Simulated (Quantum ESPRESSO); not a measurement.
# Simulated XPS, UPS and emission spectra of AgI, part 2 of 2

What would valence photoemission of AgI look like, and what sets its shape? Spin–orbit coupling is left out of the bands throughout.

Quantum ESPRESSO 7.5; DFT, LDA, plane waves, ultrasoft GBRV pseudopotentials, scalar-relativistic.

So far. Step 6 (Another volume: self-consistent run): The value for the gap on the k-mesh stays at 1.05 eV, as in step 2 (changed since: scale 1.04). Step 9 (Another volume: bands): On this path the gap is direct, 1.05 eV, with the valence top at Γ and the conduction bottom at Γ.

The database entry behind the starting cell differs from later determinations by our own check (about 0.3 % short), so it need not match the best structure at ambient conditions.

### Step 13. Other settings: self-consistent run: diagonalization = "rmm-davidson" and ecutwfc = 60

This step: DFT, LDA, plane waves, ultrasoft GBRV pseudopotentials, scalar-relativistic; changed: diagonalization = "rmm-davidson", ecutwfc = 60 (Quantum ESPRESSO 7.5).

Some settings are changed to see whether the read-outs move.

scf.in

```
&control
  calculation = 'scf'
  prefix = 'pes'
  outdir = './tmp'
  pseudo_dir = './pp'
  tprnfor = .true.
  tstress = .true.
/
&system
  ibrav = 0
  nat = 2
  ntyp = 2
  ecutwfc = 60.0
  ecutrho = 300.0
  occupations = 'smearing'
  nbnd = 21
  smearing = 'fd'
  degauss = 0.00147
/
&electrons
  conv_thr = 1.2e-08
  mixing_beta = 0.5
  electron_maxstep = 120
  diagonalization = 'rmm-davidson'
/
ATOMIC_SPECIES
I 126.9045 i_lda_v1.uspp.F.UPF
Ag 107.8682 ag_lda_v1.4.uspp.F.UPF
CELL_PARAMETERS angstrom
 0.000000000 3.236500000 3.236500000
 3.236500000 0.000000000 3.236500000
 3.236500000 3.236500000 0.000000000
ATOMIC_POSITIONS crystal
I 0.750000000 0.750000000 0.750000000
Ag 0.000000000 0.000000000 0.000000000
K_POINTS automatic
8 8 8 0 0 0
```

The run is started by

```bash
$ OMP_NUM_THREADS=1 mpirun -n 4 pw.x -nk 4 -in scf.in > scf.out
```

It took 11 s on 4 MPI ranks of Intel Xeon Platinum 8488C (Sapphire Rapids), shared host.

This step gave:

```
free energy       : -4903.8334 eV
Fermi energy      : 5.970 eV
pressure          : -2.449 GPa
gap on the k-mesh : 1.047 eV
```

Against step 2 (now cutoff 816.3 eV, other density grid and other solver), the gap on the k-mesh stays at 1.05 eV, the free energy moves by -27.4 meV an atom and the pressure goes from -2.52 to -2.45 GPa. The gap on the k-mesh moves by under 1 % between these two settings.

### Step 14. Other settings: levels for the DOS: diagonalization = "rmm-davidson" and ecutwfc = 60

nscf.in

```
&control
  calculation = 'nscf'
  prefix = 'pes'
  outdir = './tmp'
  pseudo_dir = './pp'
  verbosity = 'high'
/
&system
  ibrav = 0
  nat = 2
  ntyp = 2
  ecutwfc = 60.0
  ecutrho = 300.0
  occupations = 'smearing'
  nbnd = 21
  smearing = 'fd'
  degauss = 0.00147
/
&electrons
  conv_thr = 1.2e-08
  mixing_beta = 0.5
  electron_maxstep = 120
  diagonalization = 'rmm-davidson'
  diago_full_acc = .true.
/
ATOMIC_SPECIES
I 126.9045 i_lda_v1.uspp.F.UPF
Ag 107.8682 ag_lda_v1.4.uspp.F.UPF
CELL_PARAMETERS angstrom
 0.000000000 3.236500000 3.236500000
 3.236500000 0.000000000 3.236500000
 3.236500000 3.236500000 0.000000000
ATOMIC_POSITIONS crystal
I 0.750000000 0.750000000 0.750000000
Ag 0.000000000 0.000000000 0.000000000
K_POINTS automatic
12 12 12 0 0 0
```

The run is started by

```bash
$ OMP_NUM_THREADS=1 mpirun -n 4 pw.x -nk 4 -in nscf.in > nscf.out
```

It took 17 s on 4 MPI ranks; 68 s of CPU time.

This step gave:

| Item | Value |
| --- | --- |
| Fermi energy | 5.955 eV |

### Step 15. Projected DOS and spectra: diagonalization = "rmm-davidson" and ecutwfc = 60

projwfc.in

```
&projwfc
  prefix = 'pes'
  outdir = './tmp'
  filpdos = 'pes'
  ngauss = 0
  degauss = 0.00735
  DeltaE = 0.05
  Emin = -30.05
  Emax = 17.95
/
```

The run is started by

```bash
$ OMP_NUM_THREADS=1 mpirun -n 4 projwfc.x -nk 4 -in projwfc.in > projwfc.out
```

It took 1.9 s on 4 MPI ranks.

This step gave:

```
gap from the DOS mesh                          : 1.047 eV
share of occupied states in no projected shell : 0.0015 of the occupied states in the window
```

The DOS has structure finer than the step of the table below, so its rows give means over 1 eV, whole bins alone (the curve runs from -14.7 to 10.2 eV). Peaks (eV: height): total -12.7: 6.71, -4.2: 11.2, -3.2: 15.5, 6.1: 2.96; Ag 4d -4.1: 6.24, -3.2: 15.2; I 5p -4.2: 4.11, -0.9: 1.52; I 5s -12.7: 5.29; Ag 5p -12.6: 1.04, 5.1: 1.09, 6.1: 1.90, 7.3: 0.977.

Table of DOS by E, zero at the valence-band maximum; means over each step; values in states/eV/cell:

```csv
E (eV),total,Ag 4d,I 5p,I 5s,Ag 5p,Ag 5s
-14,0,0,0,0,0,0
-13,1.84,0.0380,0.00150,1.45,0.274,0.0775
-12,0.156,0.00404,7.7e-5,0.123,0.0264,0.00210
-11,0,0,0,0,0,0
-10,0,0,0,0,0,0
-9,0,0,0,0,0,0
-8,0,0,0,0,0,0
-7,0,0,0,0,0,0
-6,0,0,0,0,0,0
-5,0.353,0.126,0.173,7.0e-4,0.00906,0.0444
-4,5.65,2.95,2.17,0.00249,0.213,0.296
-3,5.23,4.95,0.131,0.0188,0.0539,0.0685
-2,1.97,0.904,0.722,0.0207,0.241,0.0818
-1,2.41,0.826,1.28,0.0130,0.245,0.0403
0,0.381,0.120,0.238,9.6e-4,0.0180,0.00312
1,0.0102,1.7e-4,0.00111,0.00170,4.6e-4,0.00668
2,0.133,0.00144,0.0203,0.0193,0.0183,0.0716
3,0.743,0.00521,0.102,0.0903,0.163,0.354
4,1.52,0.0176,0.245,0.103,0.437,0.567
5,1.28,0.0152,0.196,0.0285,0.725,0.162
6,2.03,0.0117,0.193,0.0460,1.25,0.0685
7,1.56,0.00938,0.172,0.0278,0.789,0.0544
8,1.00,0.00418,0.0780,0.00631,0.349,0.0241
9,1.83,0.00429,0.115,0.0174,0.485,0.0249
```

This run's widths, added to any smearing of the DOS itself: Gaussian 0.15 eV, Lorentzian 0.2 eV plus 0.08 an eV of depth. Intensity against binding energy, zero at the valence-band maximum; values in % of the maximum within 13 eV:

```csv
binding energy (eV),21.2 eV,150 eV,1486.7 eV,8047.8 eV
-1,1.65,1.35,1.12,1.76
0,9.88,6.19,4.93,9.66
1,50.9,31.7,25.0,50.0
2,37.1,30.6,26.0,38.4
3,69.5,91.1,90.7,67.9
4,93.0,75.3,65.3,92.4
5,16.6,13.3,11.0,17.3
6,3.65,3.34,2.74,4.21
7,1.64,1.80,1.34,2.39
8,0.942,1.40,0.874,2.04
9,0.616,1.47,0.717,2.37
10,0.436,2.10,0.779,3.68
11,0.325,4.39,1.30,8.10
12,-,16.3,4.29,30.6
13,-,26.8,6.93,50.6
14,-,6.29,1.69,11.8
```

Spectra as before, but with a recipe of its own (widths, and in some runs the light), which changes peak heights and what is resolved: Gaussian 0.15 eV, Lorentzian 0.2 eV plus 0.08 times the binding energy, linear light, analyser at 30°, Fermi edge at 300 K; some photon energies differ too.

The two runs compared:

```csv
quantity,this run,base run,difference
gap from the DOS mesh (eV),1.047,1.048,-0.00100
```

The gap from the DOS mesh moves by 0.00 eV at most against the base run, so this change doesn't matter for them.

### Step 16. What came out

- least gap on the mesh and the path: 1.05 eV
- strongest listed peak within 13 eV of the zero, at 1486.7 eV: 3.1 eV binding, mostly Ag 4d
- strongest listed peak within 13 eV of the zero, at 21.2 eV: 3.1 eV binding, mostly Ag 4d
- Ag 4d centre of the filled part: -3.13 eV (9.9 states an atom)
- LDA: gap 1.05 eV, highest Al Kα peak within 13 eV at 3.1 eV (Ag 4d)
- volume × 1.04: gap 1.05 eV, highest Al Kα peak within 13 eV at 3.0 eV (Ag 4d)
- other settings #2: gap 1.05 eV, highest Al Kα peak within 13 eV at 3.1 eV (Ag 4d)

In words: AgI is an insulator or semiconductor at the base level (gap 1.05 eV), and its valence spectrum changes with photon energy as the shells' cross sections do. At 21.2 eV the valence spectrum has its highest listed peaks within 10.8 eV at 1.4 eV (I 5p), 3.1 eV (Ag 4d) and 4.2 eV (Ag 4d). At 1486.7 eV the valence spectrum has its highest listed peaks within 13 eV at 3.1 eV (Ag 4d) and 4.2 eV (Ag 4d). The shell named is the one with most of the intensity, cross sections included, not always the one with most states there. In the main run, from 1486.7 eV towards hard X-rays the I 5s share grows by 15 points, as its cross section falls more slowly with photon energy than those of the shells it gains on. With volume scaled by 1.04, the gap stays within 0.02 eV. With volume scaled by 1.04, the gap on the path stays within 0.02 eV. At 21.2 eV the area is led by Ag 4d (64 %), at 5950 eV by Ag 4d (43 %). These are Kohn–Sham levels; self-energy shifts and satellites are missing. Semilocal functionals underbind filled localised shells, so the Ag 4d peak should lie deeper in a measurement, and spin–orbit coupling splits d and f lines of heavy atoms. Each run has its own recipe for the spectra (widths, photon energies, in some runs the light), so peak heights and places can differ between runs for that reason too. Semilocal Kohn–Sham gaps are too small as a rule. Spin–orbit coupling is left out, which matters for the heavy atoms here.

[Logs are printed without paths, hosts, clocks, repeated set-up lines and the standing remarks that a program may print on its own settings, such as how far it seeks lower states.]

[Hosts, paths, dates, database ids (printed as entryN), source tags and the programs' standing remarks are cut or masked in the printed files.]

[Maps of the electrostatic potential energy from the unnamed code leave out the sawtooth potential of an applied field or a dipole correction, so their vacuum need not be flat; work functions include it.]

[Peak lists hold at most the 14 tallest peaks of each spectrum; further lines can be left out.]
